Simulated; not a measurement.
## Formation energy and levels of the hydrogen on a lattice site H_O in La2O3 (P-3m1)

Aim: at which Fermi levels does H_O in La2O3 (P-3m1) change its charge? The model is a cell of 90 host atoms with 1 O taken out and 1 H put in.

Calculated with an electronic-structure code; place-levels on PBE runs: charge-transition levels and formation energies with image-charge correction and potential alignment at the atomic sites; PAW set soft_1.

### Step 1. The structure

The cell holds 90 atoms: 36 La, 53 O and 1 H. Cell: a = 11.822 Å, b = 11.822 Å, c = 12.376 Å, α = 90.0°, β = 90.0°, γ = 120.0°. It derives from La2O3 (space group P-3m1). Nearest the centre at fractional (0.667, 0.667, 0.500): H90 at 0.00 Å, La77 at 2.74 Å, La51 at 2.74 Å, La81 at 2.74 Å, La87 at 2.74 Å, La47 at 2.74 Å, La41 at 2.74 Å, O74 at 3.16 Å.

The host's dielectric constants go in as inputs: (4.91, 4.91, 4.84) for the electrons alone, (26.30, 26.30, 27.07) with the ions, from a response run on this crystal (DFPT, PBEsol) at that run's own cell.

The cell's shortest repeat is 11.8 Å.

### Step 2. What was run first

Levels follow from differences of total energies between charge states, each relaxed by itself.

Each atom starts 0.05 Å or so off its site in a random direction: a symmetric start keeps its symmetry, and would miss off-centre moves and Jahn–Teller distortions. Forces are taken at the zone centre alone. The cell holds 1 electron more than the neutral one, with a uniform background that keeps it neutral on the whole.

The sampling was tested on the host first: at the k-points planned (1x1x1 Gamma-centred) its energy lies 0.000 eV an atom from the dense-mesh value, under the bound of 0.02 eV set for this test; that bounds the host's error, not the defect's.

One state's input; the others differ in charge, spin, start and seed, and in occupations where the table says so.

Input file qm1.relax_smeared/input.yaml:

```yaml
crystal:
  lattice:
    - [11.82171805, -9.0e-08, 0.0]
    - [-5.91085895, 10.23790819, 0.0]
    - [0.0, 0.0, 12.37571901]
  atoms:
    - { symbol: La, position: [0.22222222, 0.11111111, 0.37631461] }
    - { symbol: La, position: [0.11111111, 0.22222222, 0.12368539] }
[... 7 atom lines left out ...]
    - { symbol: O, position: [0.0, 0.0, 0.5] }
[... 19 atom lines left out ...]
    - { symbol: O, position: [0.0, 0.66666667, 0.5] }
[... 10 atom lines left out ...]
    - { symbol: La, position: [0.55555556, 0.44444444, 0.37631461] }
[... 2 atom lines left out ...]
    - { symbol: O, position: [0.44444444, 0.55555556, 0.32265614] }
[... 2 atom lines left out ...]
    - { symbol: La, position: [0.44444444, 0.55555556, 0.62368539] }
    - { symbol: O, position: [0.55555556, 0.44444444, 0.67734386] }
[... 1 atom line left out ...]
    - { symbol: O, position: [0.33333333, 0.33333333, 0.5] }
    - { symbol: La, position: [0.55555556, 0.77777778, 0.37631461] }
[... 6 atom lines left out ...]
    - { symbol: O, position: [0.55555556, 0.77777778, 0.67734386] }
[... 1 atom line left out ...]
    - { symbol: O, position: [0.33333333, 0.66666667, 0.5] }
[... 9 atom lines left out ...]
    - { symbol: O, position: [0.66666667, 0.0, 0.5] }
[... 3 atom lines left out ...]
    - { symbol: O, position: [0.77777778, 0.55555556, 0.32265614] }
[... 2 atom lines left out ...]
    - { symbol: La, position: [0.77777778, 0.55555556, 0.62368539] }
[... 1 atom line left out ...]
    - { symbol: O, position: [0.77777778, 0.55555556, 0.82265614] }
    - { symbol: O, position: [0.66666667, 0.33333333, 0.5] }
    - { symbol: La, position: [0.88888889, 0.77777778, 0.37631461] }
[... 2 atom lines left out ...]
    - { symbol: O, position: [0.77777778, 0.88888889, 0.32265614] }
[... 2 atom lines left out ...]
    - { symbol: La, position: [0.77777778, 0.88888889, 0.62368539] }
    - { symbol: O, position: [0.88888889, 0.77777778, 0.67734386] }
[... 1 atom line left out ...]
    - { symbol: H, position: [0.66666667, 0.66666667, 0.5] }
  host:
    repeats: [3, 3, 2]
    atoms:
      - { symbol: La, position: [0.66666667, 0.33333333, 0.75262921] }
      - { symbol: La, position: [0.33333333, 0.66666667, 0.24737079] }
      - { symbol: O, position: [0.66666667, 0.33333333, 0.35468773] }
      - { symbol: O, position: [0.33333333, 0.66666667, 0.64531227] }
      - { symbol: O, position: [0.0, 0.0, 0.0] }
total_charge: -1
basis:
  ecutwfc: 420
  xc_grid: 2
hamiltonian:
  xc: pbe
  pseudopotentials: { kind: paw, paw: { folder: soft_1 } }
kpoints:
  mp_grid: { grid: [1, 1, 1] }
scf:
  occupations: { method: fermi_dirac, width: 0.01 }
  max_iter: 60
output:
  forces: true
  charged_corrections:
    epsilon: [4.91, 4.91, 4.84]
    static_epsilon: [26.3, 26.3, 27.07]
    defect_position: [0.666667, 0.666667, 0.5]
relax:
  f_tol: 0.01
  max_steps: 80
  random_displacement: { amplitude: 0.05, seed: 830 }
checkpoint:
  write: "../qm1.relax_smeared.run"
  compress: false
  write_wavefunctions: true
  write_every: 100000
```

Launch:

```
$ dft run input.yaml --threads 4 --pin off --max-ram 11304MiB --backend cpu --events-out ev --progress --plain --runs-dir out
```

The run of this state that the levels use, under PBE:

Input file qm1.point/input.yaml:

```yaml
crystal:
  checkpoint: "../qm1.relax_smeared.run"
  host: checkpoint
total_charge: -1
basis:
  ecutwfc: 420
  xc_grid: 2
hamiltonian:
  xc: pbe
  pseudopotentials: { kind: paw, paw: { folder: soft_1 } }
kpoints:
  mp_grid: { grid: [1, 1, 1] }
scf:
  occupations: { method: fermi_dirac, width: 0.01 }
  max_iter: 60
output:
  forces: true
  eigenvalues: true
  charged_corrections:
    epsilon: [4.91, 4.91, 4.84]
    static_epsilon: [26.3, 26.3, 27.07]
    defect_position: [0.666667, 0.666667, 0.5]
  eigenstates: { localisation: true }
  populations: true
  band_densities: [{ bands: [v1, v1] }, { bands: [c1, c1] }]
  write_density: true
  write_potential: true
  volumetric_format: npy
checkpoint:
  read: "../qm1.relax_smeared.run"
  write: "../qm1.point.run"
  compress: false
  write_wavefunctions: false
  write_every: 100000
```

Relaxations under PBE at the zone centre alone; times on 4 threads of Arm Neoverse V1, shared host:

| charge | moment (μB) | occupations | outcome | steps | largest displacement against the far atoms (Å) | time |
| --- | --- | --- | --- | --- | --- | --- |
| −1 | 0 | fermi-dirac | converged | 14 | 0.14 | 4.8 min |
| +1 | 0 | fermi-dirac | converged | 10 | 0.09 | 3.4 min |
| −1 | 2 | fermi-dirac | converged | 18 | 0.14 | 12 min |

Single points under PBE at the zone centre alone; times on 4 threads of Arm Neoverse V1, shared host:

```csv
charge,moment (μB),occupations,outcome,time
−1,0,fermi-dirac,converged,23 s
+1,0,fermi-dirac,converged,22 s
−1,2,fermi-dirac,converged,58 s
```

Distances (Å) from H90 to the nearest atoms after relaxation with PBE:

```
charge  moment (μB)       1.       2.       3.       4.       5.       6.
    −1            0  La 2.82  La 2.82  La 2.82  La 2.85  La 2.85  La 2.85
    −1            2  La 2.77  La 2.77  La 2.78  La 2.86  La 2.86  La 2.89
    +1            0  La 2.82  La 2.82  La 2.82  La 2.83  La 2.83  La 2.83
```

### Step 3. place-levels, PBE

A charged cell interacts with its images and the background, and its potential has another zero than the host's. place-levels removes the first by a point-charge model, screened by the static dielectric constant since the ions have relaxed around the charge, and the second by comparing potentials at atoms far from the defect.

The host is a run of the defect-free crystal in the same cutoffs, grids and k-points, so that basis and sampling errors cancel in part in the differences. Its band edges come from a run of the primitive cell that searches the zone for them. The host is run in a cell of 45 atoms on a matching mesh. Chemical potentials are energies per atom of O (O2 molecule) and H (H2 molecule), run with the same functional and cutoff.

Input file levels.point.yaml:

```yaml
host:
  run: host.point.run
  levels_from: { run: edges.point.run }
states: [qm1.point.run, qp1.point.run, qm1_M2.point.run]
geometry_from:
  qm1.point.run: qm1.relax_smeared.run
  qp1.point.run: qp1.relax_smeared.run
  qm1_M2.point.run: qm1_M2.relax_smeared.run
  host.point.run: host.relax.run
chemical_potentials:
  O:
    energy: -564.975157
    dataset: <sha256 of the dataset>
  H:
    energy: -15.871965
    dataset: "<sha256 of the dataset>"
epsilon: [4.91, 4.91, 4.84]
static_epsilon: [26.3, 26.3, 27.07]
vertical:
  - { from: qm1.point.run, to: qm1.point_neutral.run }
  - { from: qp1.point.run, to: qp1.point_neutral.run }
  - { from: qm1_M2.point.run, to: qm1_M2.point_neutral.run }
```

Launch:

```
$ dft place-levels levels.point.yaml -- --threads 4 --pin off --max-ram 11304MiB
```

Numbers of over 12 decimals in the logs are rounded to 6 here.

Log:

```text
[... repeated set-up lines and file paths are left out, and long positions are rounded to six places ...]
(+1/-1) 3.660 eV above the valence edge, 0.175 eV under the conduction edge
formation energy of charge +1: +1.760 eV with the Fermi level at the valence edge
formation energy of charge -1: +9.079 eV with the Fermi level at the valence edge
vertical -1 to 0: no energy, since no alignment is typed
  the change from vertical[0].from (qm1.point.run) to vertical[0].to (qm1.point_neutral.run): by its potential at epsilon [4.91, 4.91, 4.84] it is spread over the cell along a vector, with an rms radius of about 7.2 Å (4.9 4.9 1.9 Å across the planes of the [...]
vertical +1 to 0: no energy, since no alignment is typed
  the change from vertical[1].from (qp1.point.run) to vertical[1].to (qp1.point_neutral.run): by its potential at epsilon [4.91, 4.91, 4.84] it is spread over the cell along a vector, with an rms radius of about 8.3 Å (4.9 4.9 4.5 Å across the planes of the [...]
vertical -1 to 0: no energy, since no alignment is typed
  the change from vertical[2].from (qm1_M2.point.run) to vertical[2].to (qm1_M2.point_neutral.run): by its potential at epsilon [4.91, 4.91, 4.84] it stands at 0.671 0.590 0.736, with an rms radius of about 4.6 Å (1.8 2.6 3.4 Å across the planes of the cell's [...]
  edges by pbe of host.levels_from (edges.point.run), its mesh sampled to repeats of 30.94 Å (the valence edge +0.062 eV and the conduction edge -0.018 eV from those of the host's own run), gap 3.835 eV; the host is sampled to repeats of 11.82 Å
  the defect's cells are sampled to repeats of 11.82 Å, like sampling
  charge +1: -255283.5237 eV with its correction of +0.031 eV, at epsilon [26.3, 26.3, 27.07], aligned at sites: -0.0365 eV, mean over 47 atomic sites at or beyond 5.91 Å from the defect at [0.6667, 0.6667, 0.5000], with +0.000000 for the charge's moments and [...]
  charge -1: -255257.3983 eV with its correction of +0.062 eV, at epsilon [26.3, 26.3, 27.07], aligned at sites: +0.0053 eV, mean over 47 atomic sites at or beyond 5.91 Å from the defect at [0.6667, 0.6667, 0.5000], with +0.000000 for the charge's moments and [...]
  charge -1: states[2] (qm1_M2.point.run) stands 0.148 eV higher, with a moment of 2.00 μB against 0.00
  of states[1] (qp1.point.run): it parts from the run at its places by a charge that spreads by about 4.9 Å along one vector (1.8 Å or more is wide), by its potential at epsilon [4.91, 4.91, 4.84], taken for that of held ions (one typed too small widens it), [...]
  of states[0] (qm1.point.run): it parts from the run at its places by a charge that spreads by about 4.9 Å along one vector (1.8 Å or more is wide), by its potential at epsilon [4.91, 4.91, 4.84], taken for that of held ions (one typed too small widens it), [...]
  of states[2] (qm1_M2.point.run): it parts from the run at its places by a charge that spreads by about 3.4 Å along one vector (2.1 Å or more is wide), by its potential at epsilon [4.91, 4.91, 4.84], taken for that of held ions (one typed too small widens [...]
  of vertical[0].from (qm1.point.run): its only k-point is the zone centre, where a defect's energies can be off by tenths of an eV or more: see "From the zone centre to a mesh" in the quickstart; [...]
  of vertical[0].to (qm1.point_neutral.run): its only k-point is the zone centre, where a defect's energies can be off by tenths of an eV or more: see "From the zone centre to a mesh" in the quickstart; [...]
  of vertical[1].from (qp1.point.run): its only k-point is the zone centre, where a defect's energies can be off by tenths of an eV or more: see "From the zone centre to a mesh" in the quickstart; [...]
  vertical[1].to (qp1.point_neutral.run): levels filled in part (TS 0.002 eV): its energy is of no whole electron's
  of vertical[1].to (qp1.point_neutral.run): its only k-point is the zone centre, where a defect's energies can be off by tenths of an eV or more: see "From the zone centre to a mesh" in the quickstart; [...]
  of vertical[2].from (qm1_M2.point.run): its only k-point is the zone centre, where a defect's energies can be off by tenths of an eV or more: see "From the zone centre to a mesh" in the quickstart; [...]
  vertical[2].to (qm1_M2.point_neutral.run): levels filled in part (TS 0.005 eV): its energy is of no whole electron's
  of vertical[2].to (qm1_M2.point_neutral.run): its only k-point is the zone centre, where a defect's energies can be off by tenths of an eV or more: see "From the zone centre to a mesh" in the quickstart; [...]
```

Run time: 0.52 s. Hardware: 4 threads of Arm Neoverse V1, shared host.

Levels between the charges placed, in eV above the valence top:

```
     gap (eV)  (+1/−1)
PBE      3.84     3.66
```

Corrections by state:

```
charge  moment (μB)  image terms and alignment (eV)  band filling (eV)                                  ε used  over the lowest of its charge, as the program ranks them, band filling apart (eV)
    +1          0.0                           0.031                  -  principal values (26.30, 26.30, 27.07)                                                                              0.000
    −1          0.0                           0.062                  -  principal values (26.30, 26.30, 27.07)                                                                              0.000
    −1          2.0                           0.057                  -  principal values (26.30, 26.30, 27.07)                                                                              0.148
```

The charged structures listed were also run neutral, and place-levels reads from each pair, by the potential or the spins, how wide the charge is by which they differ; that can be the carrier of either run.

| charge | rms radius (Å) | spread where it is widest against the cell (Å) | wide from (Å) | reading |
| --- | --- | --- | --- | --- |
| +1 | 8.3 | 4.95 | 1.77 | wide |
| −1 | 7.2 | 4.95 | 1.77 | wide |

The neutral runs of these pairs need not share the spin of the lowest neutral state, and very wide values only mean spread over the cell.

From the program's caveats on the states, each cut to its opening words:

- charge +1, −1: it parts from the run at its places by a charge that spreads by about 4.9 Å along one vector (1.8 Å or more is wide), by its potential at epsilon [4.91, 4.91, [...]
- charge +1, −1, −1 (2 μB): its only k-point is the zone centre, where a defect's energies can be off by tenths of an eV or more
- charge +1: its displacements don't fall off away from the defect: farther atoms stand 0.028 Å off the host's places
- charge −1: its displacements don't fall off away from the defect: farther atoms stand 0.043 Å off the host's places
- charge −1 (2 μB): it parts from the run at its places by a charge that spreads by about 3.4 Å along one vector (2.1 Å or more is wide), by its potential at epsilon [4.91, 4.91, [...]
- charge −1 (2 μB): its displacements don't fall off away from the defect: farther atoms stand 0.037 Å off the host's places
- charge −1 (2 μB): flagged: stability check not made

Chemical potentials of the elements' reference phases, run alike. Formation energy by charge state (elemental references; gap 3.84 eV):

| charge | at valence top (eV) | at conduction bottom (eV) | correction included (eV) |
| --- | --- | --- | --- |
| +1 | 1.76 | 5.59 | 0.03 |
| −1 | 9.08 | 5.24 | 0.06 |

```tsv
Fermi level (eV)	lowest formation energy (eV)
0.00	1.76
0.35	2.11
0.70	2.46
1.05	2.80
1.39	3.15
1.74	3.50
2.09	3.85
2.44	4.20
2.79	4.55
3.14	4.90
3.49	5.25
3.84	5.24
```

### Step 4. What came out

* gap of the host: 3.84 eV (PBE)
* level (plus 1/minus 1): 3.66 eV above the valence top
* lowest of the charges placed, just above the valence top (0.02 eV): +1
* lowest of the charges placed, just below the conduction bottom (0.02 eV): −1
* lowest formation energy at mid-gap of the charges run, elemental references: 3.68 eV

Of the charges placed (−1 and +1), the lowest changes at 3.66 eV (+1/−1) above the valence top, in a gap of 3.84 eV. Charge 0 is missing from the list. Charges above +1 and below −1 were not placed, so these runs say nothing of levels that involve them. States placed: +1 at 0 μB; −1 at 0 μB and 2 μB. Other spin states or structures, where not listed, weren't placed. H is taken at its element; compounds, which aren't counted here, bound the chemical potentials and would shift these formation energies. Keep in mind: sampling at the zone centre alone can move energies of charged and open-shell states by tenths of an eV or more in cells of this size; PBE makes the gap too small and tends to spread out bound carriers; where a gas molecule sets a chemical potential or the host's formation energy, its binding is uncorrected; spin–orbit coupling, which can matter with heavy atoms, is left out.

[Logs are printed without paths, hosts, clocks, repeated set-up lines and the standing remarks that a program may print on its own settings, such as how far it seeks lower states.]

[Hosts, paths, dates, database ids (printed as entryN), source tags and the programs' standing remarks are cut or masked in the printed files.]

[Where a table of states has a column of steps, it counts the stored structures, which are thinned; the runs took as many ionic steps or more.]

[A defect's name tells the site on which it was built; relaxed atoms can leave that site.]

[For some hosts the program warned that the k-mesh of the response run may be too coarse for force constants and the static dielectric constant; such warnings are not shown here.]
